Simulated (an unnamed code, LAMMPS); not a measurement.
## Amorphous Zn21Cd9Te14Se16 (60 atoms) under strain

Aim: relax amorphous Zn21Cd9Te14Se16 (60 atoms), then change its volume and shape to read moduli from the stress.

Main program and level: unnamed code; Kohn-Sham DFT, revPBE, PAW (set soft_1), plane waves.

### Step 1. Set-up

The cell holds 60 atoms: 21 Zn, 9 Cd, 14 Te and 16 Se. Its edges and angles: a = 11.979 Å, b = 11.979 Å, c = 11.979 Å, α = 90.0°, β = 90.0°, γ = 90.0°. 60 atoms (21 Zn, 9 Cd, 14 Te, 16 Se) placed at random at 5.25 g/cm³, melted at 2500 K for 10 ps at fixed volume with the Stillinger-Weber II-VI potential (Zhou et al., Phys. Rev. B 88, 085309 (2013)). Quenched from 2500 K to 300 K at 10 K/ps and fixed volume, annealed at 900 K for 20 ps, held 5 ps, then minimised at fixed cell.

What the set-up can't give: The quench rate of 10 K/ps is orders of magnitude faster than experiment, which tends to freeze in extra defects. The starting topology of bonds comes from the classical model, and needn't be the one that DFT or experiment would give. The Brillouin zone is sampled at Γ only. The levels lack spin–orbit coupling, which is large for the heavy elements here.

### Step 2. Single point at the start

The forces at the start show how far the geometry lies from a minimum of this functional.

input.yaml reads:

```yaml
crystal:
  lattice:
    - [11.979, 0.0, 0.0]
    - [0.0, 11.979, 0.0]
    - [0.0, 0.0, 11.979]
  atoms:
    - { symbol: Zn, position: [0.11325, 0.72687, 0.55394] }
    - { symbol: Zn, position: [0.08295, 0.40928, 0.72099] }
    - { symbol: Zn, position: [0.3179, 0.11444, 0.02243] }
    - { symbol: Zn, position: [0.74308, 0.32731, 0.66634] }
    - { symbol: Zn, position: [0.37923, 0.60701, 0.75342] }
    - { symbol: Zn, position: [0.01061, 0.1401, 0.49533] }
    - { symbol: Zn, position: [0.10218, 0.73752, 0.88308] }
    - { symbol: Zn, position: [0.91984, 0.4654, 0.38136] }
    - { symbol: Zn, position: [0.40864, 0.84309, 0.02582] }
    - { symbol: Zn, position: [0.81463, 0.57784, 0.85628] }
    - { symbol: Zn, position: [0.62608, 0.33551, 0.98507] }
    - { symbol: Zn, position: [0.93578, 0.82031, 0.64616] }
    - { symbol: Zn, position: [0.68721, 0.61485, 0.50942] }
    - { symbol: Zn, position: [0.31365, 0.939, 0.69081] }
    - { symbol: Zn, position: [0.08854, 0.98511, 0.1537] }
    - { symbol: Zn, position: [0.85004, 0.81324, 0.32057] }
    - { symbol: Zn, position: [0.23341, 0.97969, 0.32191] }
    - { symbol: Zn, position: [0.81501, 0.8697, 0.98536] }
    - { symbol: Zn, position: [0.15246, 0.66328, 0.22694] }
    - { symbol: Zn, position: [0.60746, 0.66271, 0.1256] }
    - { symbol: Zn, position: [0.97038, 0.10286, 0.86914] }
    - { symbol: Cd, position: [0.63956, 0.03053, 0.50795] }
    - { symbol: Cd, position: [0.5571, 0.34232, 0.38383] }
    - { symbol: Cd, position: [0.79137, 0.13022, 0.19995] }
    - { symbol: Cd, position: [0.29334, 0.4345, 0.42871] }
    - { symbol: Cd, position: [0.44055, 0.76798, 0.42593] }
    - { symbol: Cd, position: [0.60255, 0.05608, 0.82771] }
    - { symbol: Cd, position: [0.07764, 0.35138, 0.09563] }
    - { symbol: Cd, position: [0.61908, 0.81238, 0.76748] }
    - { symbol: Cd, position: [0.39125, 0.25699, 0.57954] }
    - { symbol: Te, position: [0.96435, 0.26326, 0.30207] }
    - { symbol: Te, position: [0.46247, 0.57007, 0.5437] }
    - { symbol: Te, position: [0.76829, 0.1544, 0.96749] }
    - { symbol: Te, position: [0.23078, 0.082, 0.52635] }
    - { symbol: Te, position: [0.39121, 0.3128, 0.98492] }
    - { symbol: Te, position: [0.08706, 0.50933, 0.5226] }
    - { symbol: Te, position: [0.0262, 0.51985, 0.90418] }
    - { symbol: Te, position: [0.94927, 0.2362, 0.68879] }
    - { symbol: Te, position: [0.55647, 0.45613, 0.17745] }
    - { symbol: Te, position: [0.86889, 0.96313, 0.49397] }
    - { symbol: Te, position: [0.57795, 0.1182, 0.30164] }
    - { symbol: Te, position: [0.19308, 0.80692, 0.06739] }
    - { symbol: Te, position: [0.2673, 0.46961, 0.19372] }
    - { symbol: Te, position: [0.30149, 0.3908, 0.75503] }
    - { symbol: Se, position: [0.50966, 0.6844, 0.91191] }
    - { symbol: Se, position: [0.39806, 0.99116, 0.87764] }
    - { symbol: Se, position: [0.9453, 0.63342, 0.25098] }
    - { symbol: Se, position: [0.49429, 0.88837, 0.5975] }
    - { symbol: Se, position: [0.23085, 0.75089, 0.72202] }
    - { symbol: Se, position: [0.66028, 0.44763, 0.81888] }
    - { symbol: Se, position: [0.88839, 0.94021, 0.16556] }
    - { symbol: Se, position: [0.7405, 0.42202, 0.48269] }
    - { symbol: Se, position: [0.11143, 0.14279, 0.02059] }
    - { symbol: Se, position: [0.96368, 0.89141, 0.84107] }
    - { symbol: Se, position: [0.77875, 0.69464, 0.68184] }
    - { symbol: Se, position: [0.65451, 0.73223, 0.32324] }
    - { symbol: Se, position: [0.79331, 0.67233, 0.04005] }
    - { symbol: Se, position: [0.22246, 0.78093, 0.38267] }
    - { symbol: Se, position: [0.59452, 0.1859, 0.65037] }
    - { symbol: Se, position: [0.39644, 0.00992, 0.19182] }
kpoints:
  mp_grid: { grid: [1, 1, 1] }
hamiltonian:
  xc: revpbe
  pseudopotentials: { kind: paw, paw: { folder: soft_1 } }
scf:
  occupations: { method: fermi_dirac, width: 0.05 }
output:
  forces: true
```

Command:

```sh
$ dft run input.yaml --threads 8 --pin off --max-ram 15872MiB --backend cpu --events-out ev --progress --plain --runs-dir out
```

Numbers of over 12 decimals in the logs are rounded to 6 here.

The program printed:

```text
[...]
Pseudopotentials: kind: paw
Pseudopotential: Zn, paw, valence charge 12, recommended cutoff 420 eV (normal), soft_1/Zn.paw
Pseudopotential: Cd, paw, valence charge 20, recommended cutoff 420 eV (normal), soft_1/Cd.paw
Pseudopotential: Te, paw, valence charge 16, recommended cutoff 420 eV (normal), soft_1/Te.paw
Pseudopotential: Se, paw, valence charge 16, recommended cutoff 420 eV (normal), soft_1/Se.paw
[... 5 lines on functional and potentials left out ...]
Crystal: 60 atoms, lattice volume = 1718.944 Å³
Basis set: ecut = 420 eV, 33401 PW (Γ), exchange–correlation on 162×162×162 points (8 copies of the dense FFT grid, shifted against one another)
Bands: 516, of which v1, the nominal top of the filled ones, is band 456 counted from 1 (455 counted from 0)
Symmetry: 1 space group operations
Space group: P1 (ITA 1), of the structure as read, at distance tolerance 1.2e-4 Å
k-points: 1
[... 13 lines on functional and potentials left out ...]
Initial density: superposition of atomic densities (chi_scale 0.1, normalization cell, long waves kept (reshape's long-wave potential 0.72 eV rms))
Initial wavefunctions: pseudopotential atomic-orbital guess
[...]
SCF iter   1: F=—  HF=-329553.319767 eV  |F-HF|=—  |Δ(HF+E_count)|=         —  Δρ=5.09e-2  dr2=1.79e2  ethr=3.10e-3  ⟨swp⟩=7.0  Hψ=2012  notcnv=0  defer=3
preconditioner: auto → LDOS  [insulator: Δε(μ)=0.150 eV  Ē_g=9.945 eV  σ=0.050 eV  W_gap=0.62  n_scr=436 (ndim 8)  ℏωp=20.8 eV  f_vac=0.117  D(μ)=17.93/eV (n_scr^D=80)  ε∞_Penn≈5.4  β→1.0]
[...]
SCF iter  15: F=—  HF=-329527.901044 eV  |F-HF|=—  |Δ(HF+E_count)|=   1.04e-8  Δρ=2.07e-6  dr2=2.50e-7  ethr=9.69e-11  ⟨swp⟩=2.0  Hψ=714  notcnv=0  defer=45
SCF iter  16: F=-329527.901044 eV  HF=-329527.901044 eV  |F-HF|=6.14e-8  |Δ(HF+E_count)|=   1.40e-8  Δρ=1.31e-6  dr2=8.37e-8  ethr=1.10e-11  ⟨swp⟩=4.0  Hψ=1676  notcnv=0
SCF 1 converged in 16 iterations: F = -329527.901044 eV  dr2 = 8.37e-8
[...]
SCF converged after 16 iterations
Free energy (F): -329527.901044 eV
Harris-Foulkes:  -329527.901044 eV  (|F-HF|=6.14e-8)
Internal energy: -329527.773147 eV  (E = F + TS)
E sigma→0 (E₀):  -329527.837095 eV
Entropy (-TS):   -0.127897 eV (-2.132 meV/atom)
Fermi energy:    6.948453 eV
--- Per-component energies (eV) ---
[...]
Σ components = -329527.901044   (vs F -329527.901044, Δ=0.00e0)
--- Forces (eV/Å), atoms counted from 1 ---
  atom   1  Zn     0.19645479     0.00658682    -0.13304654
  atom   2  Zn    -0.08146101     0.12899854     0.21438243
  atom   3  Zn     0.04092483    -0.04627081     0.00550220
  atom   4  Zn    -0.02666640     0.37162160     0.55743489
[...]
atom  60  Se    -0.44909556    -0.32686346    -0.20452206
  max |Σ_I F_I| component: 9.34e-5 eV/Å
```

The job ended after 16 s (8 threads of Intel Xeon Platinum 8559C (Emerald Rapids), shared host; peak memory 2.8 GiB).

The r.m.s. force at the start is 0.28 eV/Å.

### Step 3. Cell and atoms relaxed

The cell is relaxed with the atoms, since the starting lattice needn't suit this functional.

input.yaml reads:

```yaml
crystal:
  lattice:
    - [11.979, 0.0, 0.0]
    - [0.0, 11.979, 0.0]
    - [0.0, 0.0, 11.979]
  atoms:
    [... the 60 atom lines of step 2 ...]
kpoints:
  mp_grid: { grid: [1, 1, 1] }
hamiltonian:
  xc: revpbe
  pseudopotentials: { kind: paw, paw: { folder: soft_1 } }
scf:
  occupations: { method: fermi_dirac, width: 0.05 }
output:
  forces: true
relax:
  f_tol: 0.05
  max_steps: 150
  cell: {}
```

The program printed:

```text
[...]
Crystal: 60 atoms, lattice volume = 1718.944 Å³
Basis set: ecut = 420 eV, 33401 PW (Γ), exchange–correlation on 162×162×162 points (8 copies of the dense FFT grid, shifted against one another)
Bands: 548, of which v1, the nominal top of the filled ones, is band 456 counted from 1 (455 counted from 0)
Symmetry: 1 space group operations
[...]
k-points: 1
[...]
SCF iter   1: F=—  HF=-329553.325848 eV  |F-HF|=—  |Δ(HF+E_count)|=         —  Δρ=5.09e-2  dr2=1.79e2  ethr=3.10e-3  ⟨swp⟩=6.0  Hψ=2036  notcnv=0  defer=58
[...]
SCF iter  15: F=—  HF=-329527.901044 eV  |F-HF|=—  |Δ(HF+E_count)|=   1.07e-8  Δρ=2.07e-6  dr2=2.52e-7  ethr=9.73e-11  ⟨swp⟩=2.0  Hψ=714  notcnv=0  defer=77
SCF iter  16: F=-329527.901044 eV  HF=-329527.901044 eV  |F-HF|=6.15e-8  |Δ(HF+E_count)|=   1.44e-8  Δρ=1.32e-6  dr2=8.42e-8  ethr=1.10e-11  ⟨swp⟩=4.0  Hψ=1708  notcnv=0
SCF 1 converged in 16 iterations: F = -329527.901044 eV  dr2 = 8.42e-8
[...]
relax step   1: F+E_penalty+E_count = -329527.90104413 eV  Δ(F+E_penalty+E_count) = +0.000e0 eV  max|allowed force component| = 8.450e-1 eV/Å  Δτ_max = 0.0000 Å  P = +1.612 GPa  Ω = 1718.944 Å³  (16 SCF iters, dr2 threshold 1.00e-7 eV, accepted)
[... from here on, the SCF cycles and remarks between the steps are left out ...]
relax step   2: F+E_penalty+E_count = -329529.77871896 eV  Δ(F+E_penalty+E_count) = -1.878e0 eV  max|allowed force component| = 5.526e-1 eV/Å  Δτ_max = 0.1947 Å  P = +0.020 GPa  Ω = 1794.540 Å³  energy of the carried Pulay correction = -2.301e-2 eV  (10 SCF iters, dr2 threshold 6.00e-6 eV, accepted)
relax step   3: F+E_penalty+E_count = -329530.69703127 eV  Δ(F+E_penalty+E_count) = -9.183e-1 eV  max|allowed force component| = 5.077e-1 eV/Å  Δτ_max = 0.1950 Å  P = -0.167 GPa  Ω = 1817.745 Å³  energy of the carried Pulay correction = -2.975e-2 eV  (9 SCF iters, dr2 threshold 6.00e-6 eV, accepted)
relax step   4: F+E_penalty+E_count = -329531.35173149 eV  Δ(F+E_penalty+E_count) = -6.547e-1 eV  max|allowed force component| = 5.081e-1 eV/Å  Δτ_max = 0.1929 Å  P = -0.096 GPa  Ω = 1829.860 Å³  energy of the carried Pulay correction = -3.321e-2 eV  (8 SCF iters, dr2 threshold 6.00e-6 eV, accepted)
relax step   5: F+E_penalty+E_count = -329531.92117484 eV  Δ(F+E_penalty+E_count) = -5.694e-1 eV  max|allowed force component| = 4.978e-1 eV/Å  Δτ_max = 0.1939 Å  P = +0.006 GPa  Ω = 1839.925 Å³  energy of the carried Pulay correction = -3.606e-2 eV  (8 SCF iters, dr2 threshold 6.00e-6 eV, accepted)
relax step   6: F+E_penalty+E_count = -329532.32778175 eV  Δ(F+E_penalty+E_count) = -4.066e-1 eV  max|allowed force component| = 3.665e-1 eV/Å  Δτ_max = 0.1962 Å  P = +0.029 GPa  Ω = 1849.488 Å³  energy of the carried Pulay correction = -3.874e-2 eV  (8 SCF iters, dr2 threshold 6.00e-6 eV, accepted)
relax step   7: F+E_penalty+E_count = -329532.69352870 eV  Δ(F+E_penalty+E_count) = -3.657e-1 eV  max|allowed force component| = 2.692e-1 eV/Å  Δτ_max = 0.1966 Å  P = +0.009 GPa  Ω = 1860.505 Å³  energy of the carried Pulay correction = -4.180e-2 eV  (8 SCF iters, dr2 threshold 6.00e-6 eV, accepted)
relax step   8: F+E_penalty+E_count = -329533.05720428 eV  Δ(F+E_penalty+E_count) = -3.637e-1 eV  max|allowed force component| = 3.108e-1 eV/Å  Δτ_max = 0.2000 Å  P = -0.051 GPa  Ω = 1875.391 Å³  energy of the carried Pulay correction = -4.589e-2 eV  (9 SCF iters, dr2 threshold 4.53e-6 eV, accepted)
relax step   9: F+E_penalty+E_count = -329533.40361367 eV  Δ(F+E_penalty+E_count) = -3.464e-1 eV  max|allowed force component| = 2.818e-1 eV/Å  Δτ_max = 0.1992 Å  P = -0.004 GPa  Ω = 1883.793 Å³  energy of the carried Pulay correction = -4.817e-2 eV  (9 SCF iters, dr2 threshold 6.00e-6 eV, accepted)
relax step  10: F+E_penalty+E_count = -329533.76669759 eV  Δ(F+E_penalty+E_count) = -3.631e-1 eV  max|allowed force component| = 2.337e-1 eV/Å  Δτ_max = 0.1951 Å  P = -0.002 GPa  Ω = 1892.606 Å³  energy of the carried Pulay correction = -5.055e-2 eV  (8 SCF iters, dr2 threshold 4.96e-6 eV, accepted)
relax step  11: F+E_penalty+E_count = -329534.10068377 eV  Δ(F+E_penalty+E_count) = -3.340e-1 eV  max|allowed force component| = 2.557e-1 eV/Å  Δτ_max = 0.1906 Å  P = +0.040 GPa  Ω = 1901.588 Å³  energy of the carried Pulay correction = -5.296e-2 eV  (9 SCF iters, dr2 threshold 3.41e-6 eV, accepted)
relax step  12: F+E_penalty+E_count = -329534.36741991 eV  Δ(F+E_penalty+E_count) = -2.667e-1 eV  max|allowed force component| = 1.837e-1 eV/Å  Δτ_max = 0.1912 Å  P = +0.010 GPa  Ω = 1909.196 Å³  energy of the carried Pulay correction = -5.498e-2 eV  (8 SCF iters, dr2 threshold 4.09e-6 eV, accepted)
relax step  13: F+E_penalty+E_count = -329534.52726820 eV  Δ(F+E_penalty+E_count) = -1.598e-1 eV  max|allowed force component| = 4.916e-1 eV/Å  Δτ_max = 0.1909 Å  P = +0.012 GPa  Ω = 1917.767 Å³  energy of the carried Pulay correction = -5.724e-2 eV  (9 SCF iters, dr2 threshold 2.11e-6 eV, accepted)
relax step  14: F+E_penalty+E_count = -329534.67353176 eV  Δ(F+E_penalty+E_count) = -1.463e-1 eV  max|allowed force component| = 2.467e-1 eV/Å  Δτ_max = 0.2000 Å  P = -0.008 GPa  Ω = 1921.379 Å³  energy of the carried Pulay correction = -5.819e-2 eV  (8 SCF iters, dr2 threshold 6.00e-6 eV, accepted)
relax step  15: F+E_penalty+E_count = -329534.78112708 eV  Δ(F+E_penalty+E_count) = -1.076e-1 eV  max|allowed force component| = 1.760e-1 eV/Å  Δτ_max = 0.1946 Å  P = -0.005 GPa  Ω = 1923.147 Å³  energy of the carried Pulay correction = -5.865e-2 eV  (8 SCF iters, dr2 threshold 3.80e-6 eV, accepted)
relax step  16: F+E_penalty+E_count = -329534.89700586 eV  Δ(F+E_penalty+E_count) = -1.159e-1 eV  max|allowed force component| = 2.524e-1 eV/Å  Δτ_max = 0.1958 Å  P = -0.014 GPa  Ω = 1924.347 Å³  energy of the carried Pulay correction = -5.896e-2 eV  (8 SCF iters, dr2 threshold 1.94e-6 eV, accepted)
relax step  17: F+E_penalty+E_count = -329535.01854914 eV  Δ(F+E_penalty+E_count) = -1.215e-1 eV  max|allowed force component| = 2.517e-1 eV/Å  Δτ_max = 0.1951 Å  P = -0.009 GPa  Ω = 1925.215 Å³  energy of the carried Pulay correction = -5.919e-2 eV  (8 SCF iters, dr2 threshold 3.98e-6 eV, accepted)
relax step  18: F+E_penalty+E_count = -329535.12384599 eV  Δ(F+E_penalty+E_count) = -1.053e-1 eV  max|allowed force component| = 1.813e-1 eV/Å  Δτ_max = 0.1950 Å  P = +0.001 GPa  Ω = 1926.657 Å³  energy of the carried Pulay correction = -5.957e-2 eV  (8 SCF iters, dr2 threshold 3.96e-6 eV, accepted)
relax step  19: F+E_penalty+E_count = -329535.16331239 eV  Δ(F+E_penalty+E_count) = -3.947e-2 eV  max|allowed force component| = 3.928e-1 eV/Å  Δτ_max = 0.1947 Å  P = +0.060 GPa  Ω = 1929.951 Å³  energy of the carried Pulay correction = -6.042e-2 eV  (8 SCF iters, dr2 threshold 2.06e-6 eV, accepted)
relax step  20: F+E_penalty+E_count = -329535.23314773 eV  Δ(F+E_penalty+E_count) = -6.984e-2 eV  max|allowed force component| = 1.443e-1 eV/Å  Δτ_max = 0.2000 Å  P = +0.013 GPa  Ω = 1938.552 Å³  energy of the carried Pulay correction = -6.265e-2 eV  (8 SCF iters, dr2 threshold 6.00e-6 eV, accepted)
relax step  21: F+E_penalty+E_count = -329535.24513744 eV  Δ(F+E_penalty+E_count) = -1.199e-2 eV  max|allowed force component| = 3.100e-1 eV/Å  Δτ_max = 0.1566 Å  P = -0.004 GPa  Ω = 1947.078 Å³  energy of the carried Pulay correction = -6.485e-2 eV  (9 SCF iters, dr2 threshold 1.30e-6 eV, accepted)
relax step  22: F+E_penalty+E_count = -329535.24830051 eV  Δ(F+E_penalty+E_count) = -3.163e-3 eV  max|allowed force component| = 1.339e-1 eV/Å  Δτ_max = 0.2000 Å  P = +0.034 GPa  Ω = 1950.405 Å³  energy of the carried Pulay correction = -6.570e-2 eV  (8 SCF iters, dr2 threshold 6.00e-6 eV, accepted)
relax step  23: F+E_penalty+E_count = -329535.28157884 eV  Δ(F+E_penalty+E_count) = -3.328e-2 eV  max|allowed force component| = 1.079e-1 eV/Å  Δτ_max = 0.0901 Å  P = -0.014 GPa  Ω = 1952.727 Å³  energy of the carried Pulay correction = -6.629e-2 eV  (8 SCF iters, dr2 threshold 1.12e-6 eV, accepted)
relax step  24: F+E_penalty+E_count = -329535.29152258 eV  Δ(F+E_penalty+E_count) = -9.944e-3 eV  max|allowed force component| = 8.785e-2 eV/Å  Δτ_max = 0.2000 Å  P = +0.000 GPa  Ω = 1951.381 Å³  energy of the carried Pulay correction = -6.595e-2 eV  (9 SCF iters, dr2 threshold 7.27e-7 eV, accepted)
relax step  25: F+E_penalty+E_count = -329535.29897715 eV  Δ(F+E_penalty+E_count) = -7.455e-3 eV  max|allowed force component| = 2.471e-2 eV/Å  Δτ_max = 0.0496 Å  P = -0.001 GPa  Ω = 1951.475 Å³  energy of the carried Pulay correction = -6.597e-2 eV  (7 SCF iters, dr2 threshold 4.82e-7 eV, accepted)
relax step  26: F+E_penalty+E_count = -329535.35507527 eV  Δ(F+E_penalty+E_count) = -5.610e-2 eV  max|allowed force component| = 2.486e-2 eV/Å  Δτ_max = 0.0000 Å  P = -0.018 GPa  Ω = 1951.475 Å³  stress off target by 2.86e-2 GPa  SCF on the basis re-selected at this cell (its energy is not comparable with the rows above)  (13 SCF iters)
basis re-selected at this cell: Δ(F+E_penalty+E_count) = -5.610e-2 eV, ΔP = -0.018 GPa vs the last step (what re-selecting the basis moved, of the pressure what is left beyond the Pulay correction that the steps carried, after the strain that the cell walked since its last selection, [...]
SCF converged after 13 iterations
Free energy (F): -329535.355075 eV
[...]
Internal energy: -329535.355054 eV  (E = F + TS)
E sigma→0 (E₀):  -329535.355064 eV
Entropy (-TS):   -0.000022 eV (-0.000 meV/atom)
Fermi energy:    5.669724 eV
[...]
Σ components = -329535.355075   (vs F -329535.355075, Δ=0.00e0)
--- Forces (eV/Å), atoms counted from 1 ---
  atom   1  Zn     0.00273712     0.00961768    -0.02288500
  atom   2  Zn     0.02486165     0.00106387     0.01830920
  atom   3  Zn     0.00065648     0.00525514    -0.01930609
  atom   4  Zn     0.00171358     0.00199124    -0.00461683
[...]
atom  60  Se     0.00661406     0.01758790    -0.00859505
  max |Σ_I F_I| component: 1.71e-6 eV/Å
--- Stress (GPa, compression-positive) ---
       -0.018631      -0.002527       0.000214
       -0.002527      -0.008148       0.004090
        0.000214       0.004090      -0.027765
  P = ⅓ Tr σ = -0.0182 GPa (-0.182 kbar)
--- Relaxed structure (25 steps of the walk, 25 accepted, 1 SCFs on fresh bases) ---
  F+E_penalty+E_count = -329535.35507527 eV   max|allowed force component| = 2.486e-2 eV/Å   (the final SCF, on the basis selected at the relaxed cell)
  cell:  # Å, volume = 1951.4755 Å³
    - [12.445197, 0.034701, 0.094327]
    - [0.034701, 12.467849, 0.056441]
    - [0.094327, 0.056441, 12.577856]
  atoms:
    - { symbol: Zn, position: [0.188814, 0.695429, 0.524806] }
    - { symbol: Zn, position: [0.065492, 0.425271, 0.730523] }
    - { symbol: Zn, position: [0.256774, 0.132936, -0.059399] }
    - { symbol: Zn, position: [0.745983, 0.339037, 0.680750] }
[...]
- { symbol: Se, position: [0.261556, 0.065679, 0.210982] }
```

Run time: 5 min. Hardware: 8 threads; peak memory 3.3 GiB; 36 min of CPU time.

The relaxation converged after 25 steps, with a largest force component of 0.025 eV/Å.

(Continued in part 2 of 3.)

[Logs are printed without paths, hosts, clocks, repeated set-up lines and the standing remarks that a program may print on its own settings, such as how far it seeks lower states.]

[Hosts, paths, dates, database ids (printed as entryN), source tags and the programs' standing remarks are cut or masked in the printed files.]
